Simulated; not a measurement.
## GdCo2Ge2: parallel and opposed starts

Does GdCo2Ge2 prefer parallel or opposed moments?

Method: PBEsol with U = 7.8 eV on Gd f; plane-wave spin-polarised DFT, collinear, default PAW files, self-consistent single point.

## (1) Starting point

The structure is tetragonal, space group I4/mmm (No. 139). The conventional cell has a = 3.950 Å, b = 3.950 Å, c = 10.092 Å, α = 90.00°, β = 90.00°, γ = 90.00°. Gd has 8 Ge at 3.09 Å and 8 Co at 3.20 Å nearest. Nearest to Co lie 4 Ge at 2.32 Å and 4 Co at 2.79 Å and 4 Gd at 3.20 Å. Nearest to Ge lie 4 Co at 2.32 Å and 1 Ge at 2.62 Å and 4 Gd at 3.09 Å. Farther neighbours are not listed.

Coordinates:

```cif
data_structure
_symmetry_space_group_name_H-M 'I4/mmm'
_symmetry_Int_Tables_number 139
_cell_length_a 3.9504
_cell_length_b 3.9504
_cell_length_c 10.0919
_cell_angle_alpha 90.000
_cell_angle_beta 90.000
_cell_angle_gamma 90.000
_cell_volume 157.49
loop_
_atom_site_label
_atom_site_type_symbol
_atom_site_symmetry_multiplicity
_atom_site_Wyckoff_symbol
_atom_site_fract_x
_atom_site_fract_y
_atom_site_fract_z
_atom_site_occupancy
Gd1 Gd 2 a 0.00000 0.00000 0.00000 1
Co1 Co 4 d 0.50000 0.00000 0.25000 1
Ge1 Ge 4 e 0.00000 0.00000 0.37005 1
```

## (2) Order 1, typed as ferro +++

The first start has every moment pointing the same way.

Input file input.yaml:

```yaml
crystal:
  lattice:
    - [-1.9751901181, 1.9751901181, 5.0459706757]
    - [1.9751901181, -1.9751901181, 5.0459706757]
    - [1.9751901181, 1.9751901181, -5.0459706757]
  atoms:
    - { symbol: Gd, position: [0.0, 0.0, 0.0], spin: 7.0 }
    - { symbol: Co, position: [0.25, 0.75, 0.5], spin: 2.0 }
    - { symbol: Co, position: [0.75, 0.25, 0.5], spin: 2.0 }
    - { symbol: Ge, position: [0.37005277, 0.37005277, 0.0] }
    - { symbol: Ge, position: [0.62994723, 0.62994723, 0.0] }
magnetization:
  spin_polarized: true
kpoints:
  mp_grid: { grid: [16, 16, 16] }
hamiltonian:
  xc: pbesol
  hubbard:
    sites: [{ species: Gd, l: f, u_eff: 7.8 }]
    projectors: ortho-atomic
scf:
  occupations: { method: fermi_dirac, width: 0.05 }
checkpoint:
  write: ground.run
  compress: false
  write_wavefunctions: false
  write_every: 100000
```

On the command line:

```sh
> dft run input.yaml --threads 4 --pin off --max-ram 8192MiB --backend cpu --events-out ev --progress --plain --runs-dir out
```

Numbers of over 12 decimals in the logs are rounded to 6 here.

Log:

```text
basis.fft_grid_basis auto: the FFT boxes are laid along the combinations [[1, 0, 1], [0, 1, 1], [0, 0, 1]] of the cell's own vectors, 3.950, 3.950 and 5.768 Å long. The dense box has 27×27×40 points. Along the cell's own vectors, as sized, it would have 40×40×40, 2.19 times as many. Of the 16 symmetry operations that the crystal satisfies within crystal.symmetry.tolerance (time reversal apart; of a slab, those that k [...]
Engine: dft, aarch64-unknown-linux-gnu
Pseudopotentials: kind: paw
Pseudopotential: Gd, paw, valence charge 18, recommended cutoff 420 eV (normal), Gd.paw
Pseudopotential: Co, paw, valence charge 17, recommended cutoff 420 eV (normal), Co.paw
Pseudopotential: Ge, paw, valence charge 14, recommended cutoff 420 eV (normal), Ge.paw
Functional definition: PBEsol
  exchange = pbesol_x
  correlation = pbesol_c
Crystal: 5 atoms, lattice volume = 78.745 Å³
Basis set: ecut = 420 eV, 1573 PW (Γ), FFT grids on a1+a3, a2+a3, a3
Bands: 55, of which v1, the nominal top of the filled ones, is band 40 counted from 1 (39 counted from 0)
Symmetry: 16 space group operations
Space group: I4/mmm (ITA 139), of the structure as read, at distance tolerance 4.3e-5 Å
Magnetic group: BNS 139.531 (UNI 1191), of the structure as read, at distance tolerance 4.3e-5 Å
k-points: 349 of 4096
Non-local potential: Gd, projectors of the file, l = 0: 3, l = 1: 2, l = 2: 2, l = 3: 3
Non-local potential: Co, projectors of the file, l = 0: 3, l = 1: 2, l = 2: 3, l = 3: 1
Non-local potential: Ge, projectors of the file, l = 0: 2, l = 1: 2, l = 2: 3, l = 3: 1
PAW form: soft (Blöchl's): semilocal exchange-correlation on the pseudo side does not see the compensation charge
PAW frozen core: Gd, regenerated for the run's functional, and the local potential with it (the file was generated under x = pbe(κ = 0.804, μ = 0.219515), c = pbe(β = 0.066725))
PAW frozen core: Co, regenerated for the run's functional, and the local potential with it (the file was generated under x = pbe(κ = 0.804, μ = 0.219515), c = pbe(β = 0.066725))
PAW frozen core: Ge, regenerated for the run's functional, and the local potential with it (the file was generated under x = pbe(κ = 0.804, μ = 0.219515), c = pbe(β = 0.066725))
PAW one-centre angular grid: Gd, 590 points (default); XC on 64 Gauss nodes
PAW one-centre angular grid: Co, 590 points (default); XC on 64 Gauss nodes
PAW one-centre angular grid: Ge, 590 points (default); XC on 64 Gauss nodes
Initial density: superposition of atomic densities (chi_scale 0.1, normalization cell, long waves kept (reshape's long-wave potential 0.00 eV rms))
Starting moments: Σ|m| = 4 μB on 2 of 5 sites
Initial wavefunctions: pseudopotential atomic-orbital guess
Functional: x = pbesol(κ = 0.804, μ = 0.123457), c = pbesol(β = 0.046)
SCF iter   1: F=—  HF=-27923.352834 eV  |F-HF|=—  |Δ(HF+E_count)|=         —  Δρ=7.87e-2 (↑7.87e-2 ↓3.95e-2)  dr2=3.38e0  dr2_m=1.49e0  M=9.512 μB ∫|m|=9.820 μB  β_m=0.30  ethr=3.10e-3  ⟨swp⟩=5.6  Hψ=137847  notcnv=0  defer=195
preconditioner: auto → Kerker (q_TF=auto, 2.735 Å⁻¹)  [metal: Δε(μ)=0.001 eV  Ē_g=16.029 eV  σ=0.050 eV  W_gap=0.00  n_scr=32 (ndim 8)  ℏωp=32.9 eV  f_vac=0.000  D(μ)=5.50/eV (n_scr^D=60)]
spin=Collinear: Kerker preconditioning applied to the charge; magnetization (m = ρ↑ − ρ↓) channel mixes plain (no charge-response kernel on spin).
SCF iter   2: F=—  HF=-27923.470623 eV  |F-HF|=—  |Δ(HF+E_count)|=   1.18e-1  Δρ=8.18e-2 (↑3.70e-2 ↓8.18e-2)  dr2=2.89e0  dr2_m=2.38e0  M=8.830 μB ∫|m|=9.153 μB  β_m=0.45  ethr=3.10e-3  ⟨swp⟩=2.0  Hψ=59672  notcnv=0
SCF iter   3: F=—  HF=-27923.904869 eV  |F-HF|=—  |Δ(HF+E_count)|=   4.34e-1  Δρ=6.43e-2 (↑6.43e-2 ↓2.12e-2)  dr2=2.12e0  dr2_m=7.85e-1  M=8.871 μB ∫|m|=9.221 μB  β_m=0.14  ethr=3.10e-3  ⟨swp⟩=2.4  Hψ=56829  notcnv=0
SCF iter   4: F=—  HF=-27923.877597 eV  |F-HF|=—  |Δ(HF+E_count)|=   2.73e-2  Δρ=3.43e-2 (↑3.43e-2 ↓3.05e-2)  dr2=2.22e-1  dr2_m=7.10e-1  M=8.465 μB ∫|m|=8.804 μB  β_m=0.45  ethr=2.65e-3  ⟨swp⟩=2.0  Hψ=53937  notcnv=0
SCF iter   5: F=—  HF=-27923.998552 eV  |F-HF|=—  |Δ(HF+E_count)|=   1.21e-1  Δρ=1.82e-2 (↑1.82e-2 ↓1.13e-2)  dr2=3.16e-2  dr2_m=1.55e-1  M=7.818 μB ∫|m|=8.091 μB  β_m=0.72  ethr=2.77e-4  ⟨swp⟩=2.9  Hψ=77565  notcnv=0
SCF iter   6: F=—  HF=-27924.069694 eV  |F-HF|=—  |Δ(HF+E_count)|=   7.11e-2  Δρ=1.64e-2 (↑1.64e-2 ↓4.91e-3)  dr2=3.30e-1  dr2_m=2.85e-2  M=7.486 μB ∫|m|=7.668 μB  β_m=0.85  ethr=3.95e-5  ⟨swp⟩=2.3  Hψ=76164  notcnv=0
SCF iter   7: F=—  HF=-27924.070314 eV  |F-HF|=—  |Δ(HF+E_count)|=   6.19e-4  Δρ=7.31e-3 (↑5.13e-3 ↓7.31e-3)  dr2=1.23e-1  dr2_m=2.00e-3  M=7.253 μB ∫|m|=7.378 μB  β_m=0.71  ethr=3.95e-5  ⟨swp⟩=2.5  Hψ=73945  notcnv=0
SCF iter   8: F=—  HF=-27924.057129 eV  |F-HF|=—  |Δ(HF+E_count)|=   1.32e-2  Δρ=3.71e-3 (↑3.71e-3 ↓2.08e-3)  dr2=1.21e-2  dr2_m=1.40e-3  M=7.242 μB ∫|m|=7.348 μB  β_m=0.85  ethr=3.95e-5  ⟨swp⟩=2.6  Hψ=66674  notcnv=0
SCF iter   9: F=—  HF=-27924.056933 eV  |F-HF|=—  |Δ(HF+E_count)|=   1.96e-4  Δρ=1.89e-3 (↑6.08e-4 ↓1.89e-3)  dr2=2.72e-3  dr2_m=4.57e-4  M=7.296 μB ∫|m|=7.391 μB  β_m=0.93  ethr=1.51e-5  ⟨swp⟩=1.6  Hψ=48181  notcnv=0
SCF iter  10: F=—  HF=-27924.056865 eV  |F-HF|=—  |Δ(HF+E_count)|=   6.77e-5  Δρ=1.13e-3 (↑1.13e-3 ↓5.56e-4)  dr2=2.62e-4  dr2_m=4.72e-4  M=7.280 μB ∫|m|=7.373 μB  β_m=0.84  ethr=3.40e-6  ⟨swp⟩=2.0  Hψ=64511  notcnv=0
[...]
Initial density: handed on by an earlier stage of this run
Starting moments: Σ|m| = 4 μB on 2 of 5 sites; this step starts from the density that it was given
[...]
iteration 1: the SCF starts in the orbital order of the open f shells that the search before it chose, by its bands or by converging an SCF in each of two, with that order's moments; no other order was found more than 0.2 meV higher (one found slightly lower counts as degenerate)
preconditioner: auto → Kerker (q_TF=auto, 2.735 Å⁻¹)  [metal: Δε(μ)=0.000 eV  Ē_g=16.689 eV  σ=0.050 eV  W_gap=0.00  n_scr=32 (ndim 8)  ℏωp=32.9 eV  f_vac=0.000  D(μ)=3.50/eV (n_scr^D=32)]
spin=Collinear: Kerker preconditioning applied to the charge; magnetization (m = ρ↑ − ρ↓) channel mixes plain (no charge-response kernel on spin).
[...]
SCF iter   3: F=—  HF=-27924.058041 eV  |F-HF|=—  |Δ(HF+E_count)|=   1.56e-3  Δρ=2.51e-3 (↑2.51e-3 ↓2.03e-3)  dr2=9.60e-3  dr2_m=4.61e-5  M=7.244 μB ∫|m|=7.337 μB  β_m=0.24  ethr=3.26e-7  ⟨swp⟩=3.0  Hψ=84403  notcnv=0
SCF iter   4: F=—  HF=-27924.057081 eV  |F-HF|=—  |Δ(HF+E_count)|=   9.60e-4  Δρ=2.58e-4 (↑2.58e-4 ↓2.36e-4)  dr2=3.78e-4  dr2_m=2.10e-5  M=7.246 μB ∫|m|=7.337 μB  β_m=0.51  ethr=3.26e-7  ⟨swp⟩=2.0  Hψ=68279  notcnv=0
SCF iter   5: F=—  HF=-27924.057026 eV  |F-HF|=—  |Δ(HF+E_count)|=   5.45e-5  Δρ=4.21e-4 (↑4.21e-4 ↓1.47e-4)  dr2=1.51e-4  dr2_m=1.53e-5  M=7.242 μB ∫|m|=7.333 μB  β_m=0.76  ethr=3.26e-7  ⟨swp⟩=2.0  Hψ=47137  notcnv=0
SCF iter   6: F=—  HF=-27924.057026 eV  |F-HF|=—  |Δ(HF+E_count)|=   5.16e-7  Δρ=1.73e-4 (↑1.73e-4 ↓5.04e-5)  dr2=1.58e-5  dr2_m=7.43e-6  M=7.239 μB ∫|m|=7.330 μB  β_m=0.71  ethr=1.89e-7  ⟨swp⟩=2.5  Hψ=67475  notcnv=0
SCF iter   7: F=—  HF=-27924.057024 eV  |F-HF|=—  |Δ(HF+E_count)|=   1.72e-6  Δρ=1.75e-4 (↑4.38e-5 ↓1.75e-4)  dr2=2.33e-5  dr2_m=3.46e-6  M=7.237 μB ∫|m|=7.328 μB  β_m=0.85  ethr=1.97e-8  ⟨swp⟩=2.0  Hψ=60167  notcnv=0
SCF iter   8: F=—  HF=-27924.057030 eV  |F-HF|=—  |Δ(HF+E_count)|=   6.20e-6  Δρ=2.04e-4 (↑1.20e-4 ↓2.04e-4)  dr2=6.11e-5  dr2_m=1.38e-6  M=7.235 μB ∫|m|=7.327 μB  β_m=0.93  ethr=1.97e-8  ⟨swp⟩=2.0  Hψ=55161  notcnv=0
SCF iter   9: F=—  HF=-27924.057026 eV  |F-HF|=—  |Δ(HF+E_count)|=   4.64e-6  Δρ=5.23e-5 (↑5.23e-5 ↓2.58e-5)  dr2=4.88e-6  dr2_m=1.46e-7  M=7.232 μB ∫|m|=7.324 μB  β_m=0.96  ethr=1.97e-8  ⟨swp⟩=2.4  Hψ=62697  notcnv=0
SCF iter  10: F=—  HF=-27924.057026 eV  |F-HF|=—  |Δ(HF+E_count)|=   1.64e-7  Δρ=3.21e-5 (↑3.21e-5 ↓1.93e-5)  dr2=1.83e-6  dr2_m=3.16e-8  M=7.232 μB ∫|m|=7.324 μB  β_m=0.78  ethr=6.11e-9  ⟨swp⟩=1.0  Hψ=38417  notcnv=0
SCF iter  11: F=—  HF=-27924.057025 eV  |F-HF|=—  |Δ(HF+E_count)|=   1.80e-7  Δρ=4.57e-6 (↑4.57e-6 ↓1.81e-6)  dr2=2.52e-8  dr2_m=1.97e-9  M=7.232 μB ∫|m|=7.324 μB  β_m=0.87  ethr=2.29e-9  ⟨swp⟩=1.1  Hψ=38470  notcnv=0
SCF iter  12: F=-27924.057025 eV  HF=-27924.057025 eV  |F-HF|=7.41e-9  |Δ(HF+E_count)|=   1.64e-9  Δρ=1.97e-6 (↑1.88e-6 ↓1.97e-6)  dr2=8.75e-9  dr2_m=1.85e-11  M=7.231 μB ∫|m|=7.324 μB  ethr=3.15e-11  ⟨swp⟩=1.8  Hψ=101538  notcnv=0
SCF 1 converged in 12 iterations: F = -27924.057025 eV  dr2 = 8.75e-9
  greatest PAW one-centre occupation: 1.001 electrons in one spin orbital (limit 2), on the Co atom at site 2 (counted from 0), in its partial waves of l = 1
SCF converged after 23 iterations (11 of them in the search for the orbital order of the open f shells)
Magnetization: 7.2315 μB (43.6157 up, 36.3843 down)
Absolute magnetization: 7.3283 μB (∫|ρ↑−ρ↓|, with the PAW one-centre terms)
Spin contamination: 0.0404 ħ² per cell (⟨S²⟩ above its minimum at these occupations)
Per-site moments (μB) at R_I (Å): [(7.090623, 1.272920), (0.011720, 0.955832), (0.011720, 0.955832), (-0.00870511, 0.955832), (-0.00870511, 0.955832)]
Free energy (F): -27924.057025 eV
Harris-Foulkes:  -27924.057025 eV  (|F-HF|=7.41e-9)
Internal energy: -27924.027954 eV  (E = F + TS)
E sigma→0 (E₀):  -27924.042490 eV
Entropy (-TS):   -0.029071 eV (-5.814 meV/atom)
Fermi energy:    15.629719 eV
--- Per-component energies (eV) ---
  E_band       = -677.695626
  E_kinetic    = 1545.795414
  E_local      = -12793.641048  (includes V_loc(G=0)·N_el)
  E_nonlocal   = 2046.099542
  E_hartree    = 5531.548792
  E_xc         = -702.275459
  E_vxc        = -797.750481  (∫ρ·V_xc dr)
  E_hubbard    = 0.107831  (on-site DFT+U / exact-exchange correction)
  E_vhub       = -27.141419  (the Hubbard potential's part of the band-sum identity)
  E_paw        = -13273.654855  (= ΣΔE_a)
  E_vpaw       = -1714.147250  (= ΣTr[D̂ρ^β])
  E_aug_tail   = 0.000647  (compensation charges beyond the density's cutoff)
  E_ewald      = -10280.882698
  E_core_change = 2.873882  (= ΣΔE_core)
  E_smearing   = -0.029071  (= −TS)
  E_closure    = 0.000000  (closes the sum)
  Σ components = -27924.057025   (vs F -27924.057025, Δ=0.00e0)
Occupation matrices written to <dir>
```

The job ended after 2.7 min (4 threads of Arm Neoverse V1, shared host; peak memory 2.6 GiB).

Site moment by atom:

```
atom  site moment (μB)
 Gd1              7.09
 Co2              0.01
 Co3              0.01
 Ge4             -0.01
 Ge5             -0.01
```

The run ends ferromagnetic, with moments up to 7.09 μB; some typed moments fell under 0.15 μB.

## (3) Run 2 (ferri ++−)

Now an order with opposed moments, at the same cutoff and smearing.

input.yaml: that of step 2 with these lines changed.

```diff
@@ -8,3 +8,3 @@
     - { symbol: Co, position: [0.25, 0.75, 0.5], spin: 2.0 }
-    - { symbol: Co, position: [0.75, 0.25, 0.5], spin: 2.0 }
+    - { symbol: Co, position: [0.75, 0.25, 0.5], spin: -2.0 }
     - { symbol: Ge, position: [0.37005277, 0.37005277, 0.0] }
```

Log:

```text
[...]
Crystal: 5 atoms, lattice volume = 78.745 Å³
Basis set: ecut = 420 eV, 1573 PW (Γ), FFT grids on a1+a3, a2+a3, a3
Bands: 55, of which v1, the nominal top of the filled ones, is band 40 counted from 1 (39 counted from 0)
Symmetry: 8 space group operations
[...]
k-points: 349 of 4096 (time reversal used)
[...]
Starting moments: Σ|m| = 4 μB on 2 of 5 sites
[...]
SCF iter   1: F=—  HF=-27923.405625 eV  |F-HF|=—  |Δ(HF+E_count)|=         —  Δρ=7.61e-2 (↑7.19e-2 ↓7.61e-2)  dr2=3.93e0  dr2_m=2.39e0  M=7.057 μB ∫|m|=9.455 μB  β_m=0.30  ethr=3.10e-3  ⟨swp⟩=5.4  Hψ=133053  notcnv=0  defer=511
[...]
SCF iter  14: F=-27924.057025 eV  HF=-27924.057025 eV  |F-HF|=7.44e-9  |Δ(HF+E_count)|=   2.49e-8  Δρ=2.79e-6 (↑1.38e-6 ↓2.79e-6)  dr2=9.29e-9  dr2_m=6.91e-10  M=7.232 μB ∫|m|=7.324 μB  ethr=1.25e-10  ⟨swp⟩=1.1  Hψ=80096  notcnv=0
SCF 1 converged in 14 iterations: F = -27924.057025 eV  dr2 = 9.29e-9
[...]
SCF converged after 26 iterations (12 of them in the search for the orbital order of the open f shells)
Magnetization: 7.2316 μB (43.6158 up, 36.3842 down)
Absolute magnetization: 7.3283 μB (∫|ρ↑−ρ↓|, with the PAW one-centre terms)
[...]
Per-site moments (μB) at R_I (Å): [(7.090624, 1.272920), (0.011734, 0.955832), (0.011769, 0.955832), (-0.0087063, 0.955832), (-0.0087063, 0.955832)]
Free energy (F): -27924.057025 eV
[...]
Internal energy: -27924.027954 eV  (E = F + TS)
E sigma→0 (E₀):  -27924.042490 eV
Entropy (-TS):   -0.029071 eV (-5.814 meV/atom)
Fermi energy:    15.629727 eV
[...]
Occupation matrices written to <dir>
```

Run time: 4.6 min. Hardware: 4 threads; peak memory 2.9 GiB.

Site moment by atom:

| atom | site moment (μB) |
| --- | --- |
| Gd1 | 7.09 |
| Co2 | 0.01 |
| Co3 | 0.01 |
| Ge4 | -0.01 |
| Ge5 | -0.01 |

The run ends ferromagnetic, with moments up to 7.09 μB; some typed moments fell under 0.15 μB.

## (4) Start 3: antiferro q=(0,1/2,0) +−−++−

Wavevectors q are in fractions of the reciprocal vectors of the first cell as typed.

This order needs a doubled cell of 10 atoms.

input.yaml, the sections that differ from step 3:

```yaml
crystal:
  lattice:
    - [-1.9751901181, 1.9751901181, 5.0459706757]
    - [3.9503802362, -3.9503802362, 10.0919413514]
    - [1.9751901181, 1.9751901181, -5.0459706757]
  atoms:
    - { symbol: Gd, position: [0.0, 0.0, 0.0], spin: 7.0 }
    - { symbol: Gd, position: [0.0, 0.5, 0.0], spin: -7.0 }
    - { symbol: Co, position: [0.25, 0.375, 0.5], spin: -2.0 }
    - { symbol: Co, position: [0.25, 0.875, 0.5], spin: 2.0 }
    - { symbol: Co, position: [0.75, 0.125, 0.5], spin: 2.0 }
    - { symbol: Co, position: [0.75, 0.625, 0.5], spin: -2.0 }
    - { symbol: Ge, position: [0.37005277, 0.185026385, 0.0] }
    - { symbol: Ge, position: [0.37005277, 0.685026385, 0.0] }
    - { symbol: Ge, position: [0.62994723, 0.314973615, 0.0] }
    - { symbol: Ge, position: [0.62994723, 0.814973615, 0.0] }
kpoints:
  mp_grid: { grid: [16, 8, 16] }
# magnetization, hamiltonian, scf, checkpoint: as in step 3
```

Log:

```text
basis.fft_grid_basis auto: the FFT boxes are laid along the combinations [[1, 0, 1], [0, 1, 2], [0, 0, 1]] of the cell's own vectors, 3.950, 7.901 and 5.768 Å long. The dense box has 27×54×40 points. Along the cell's own vectors, as sized, it would have 40×80×40, 2.19 times as many. Of the 4 symmetry operations that the crystal satisfies within crystal.symmetry.tolerance (time reversal apart; of a slab, those that ke [...]
Engine: dft, aarch64-unknown-linux-gnu
Pseudopotentials: kind: paw
[...]
with nothing else changed it takes a maximum of at least 8.96 GiB, with nothing to spare, and 9.86 GiB leaves up to a tenth: --max-ram 9.86GiB where that set the maximum, else more of the term that did, and with no share typed, where 9.86 GiB is over 0.88 of the host's memory or its container's limit, a share of 0.88 or more that holds the maximum too (--max-ram-frac F), where one does; The budget is ten elevenths of [...]
```

Elapsed: 31 s, on 4 threads; peak memory 3.2 GiB.

The input was rejected at the start.

The program's message: “Error: memory limit exceeded: the `cold-start seed` phase needs 8.96 GiB against the run's memory maximum of 8.00 GiB; largest carriers: wavefunctions 5.59 GiB, hubbard atomic tables 2.80 GiB, unmodel …”

The program's reason: memory limit exceeded: the `cold-start seed` phase needs 8.96 GiB against the run's memory maximum of 8.00 GiB.

[end of part 1 of 2]

[Logs and program files are shortened in this print: banners, set-up blocks, solver, clock and traceback lines can be left out without a mark of their own.]

[Logs are printed without paths, hosts, clocks, repeated set-up lines and the standing remarks that a program may print on its own settings, such as how far it seeks lower states.]

[Hosts, paths, dates, database ids (printed as entryN), source tags and the programs' standing remarks are cut or masked in the printed files.]

[Where a cell is said to come from a database of computed structures, the database is the Materials Project.]
